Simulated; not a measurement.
Entries from a set of simulations; values are calculated unless marked as measured.

```json
{"subject": "Angle-resolved view of monolayer T-PbI2, strain -1 %", "lattice_ang": [[4.5094, 0.0, 0.0], [-2.2547, 3.9053, 0.0], [0.0, 0.0, 18.6978]], "atoms": [["I", 0.3333, 0.6667, 0.6], ["Pb", 0.0, 0.0, 0.5], ["I", 0.6667, 0.3333, 0.4]], "method": "DFT, PBEsol, plane-wave PAW, scalar-relativistic; PAW set soft_1", "program": "unnamed code", "settings_of_one_run": "cutoff 420 eV, 6×6×1 k-mesh, Fermi-Dirac occupations, smearing width 0.02 eV, photon energies (21.2, 40.8, 1486.7, 2150, 8047.8) eV, gaussian fwhm 0.1 eV, lorentzian fwhm at zero 0.2 eV, lorentzian slope 0.08 eV per eV, sample temperature 300 K, light unpolarised, analyser angle 45 deg from the beam (unpolarised) or the polarisation (linear), emission gaussian fwhm 0.2 eV, DOS method Gaussian, spectral half width 0.08 eV, supercell matrix ([1, 0, 0], [0, 1, 0], [0, 0, 1]), paw, PAW set soft 1", "cost": "2 runs, 23 s in all on 4 threads of Intel Xeon at 2.50GHz (Skylake/Cascade Lake), shared host (the runs of this entry)", "notes": "At 1486.7 eV the valence spectrum has its highest listed peaks within 13 eV at 1.0 eV (I 5p), 1.8 eV (I 5p) and 11.4 eV (I 5s), and the deeper Pb 5d line at 15.8 eV is higher still (without the spin–orbit splitting that a measurement shows). Spin–orbit coupling is left out, which matters for the heavy atoms here. The affinity uses the Kohn–Sham gap, which is too small, so the true affinity is lower and the true ionisation potential usually higher.", "results": {"ionisation_potential": "6.28 eV", "electron_affinity_kohn_sham": "3.82 eV"}}
```

[Logs are printed without paths, hosts, clocks, repeated set-up lines and the standing remarks that a program may print on its own settings, such as how far it seeks lower states.]

[Hosts, paths, dates, database ids (printed as entryN), source tags and the programs' standing remarks are cut or masked in the printed files.]

[Maps of the electrostatic potential energy from the program leave out the sawtooth potential of an applied field or a dipole correction, so their vacuum need not be flat; work functions include it.]
